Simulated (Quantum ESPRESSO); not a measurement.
Computed results, one entry a study.

```
! title: E(M) of MnAu
! method: PBE; plane waves with GBRV 1.5 PBE potentials, no spin-orbit coupling (and 1 further level or step)
! program: Quantum ESPRESSO 7.5
! settings of one run: GBRV 1.5 PBE, potential files Mn: mn_pbe_v1.5.uspp.F.UPF, Au: au_pbe_v1.uspp.F.UPF, cutoff 544.23 eV, 8×8×8 k-mesh, 22 bands, fermi-dirac occupations, smearing width 0.1 eV, collinear spin, SCF threshold 4.00e-9, starting moments 3.5 0 μB
! cost: 8 runs, 5.1 min in all on 2 MPI ranks of Arm Neoverse V1, shared host (the runs of this entry)
! notes: The run is spin-polarised, with a total moment of 4.13 μB a cell (absolute 4.29). The cell holds one seeded atom, so opposed orders, which may lie lower, cannot form in it.
! moment of the free run: 4.13 μB a cell
! energy at zero total moment: 1630 meV a cell over the lowest
! ΔE/ΔM² from the lowest point to 4.64 and to 3.71 μB: 446 and 422 meV/μB²
CELL_PARAMETERS angstrom
3.18872 0.00000 0.00000
0.00000 3.18872 0.00000
0.00000 0.00000 3.30986
ATOMIC_POSITIONS crystal
Mn 0.50000 0.50000 0.50000
Au 0.00000 0.00000 0.00000
```

[Logs and program files are shortened in this print: banners, set-up blocks, solver, clock and traceback lines can be left out without a mark of their own.]

[Logs are printed without paths, hosts, clocks, repeated set-up lines and the standing remarks that a program may print on its own settings, such as how far it seeks lower states.]

[Hosts, paths, dates, database ids (printed as entryN), source tags and the programs' standing remarks are cut or masked in the printed files.]

[Where a cell is said to come from a database of computed structures, the database is the Materials Project.]
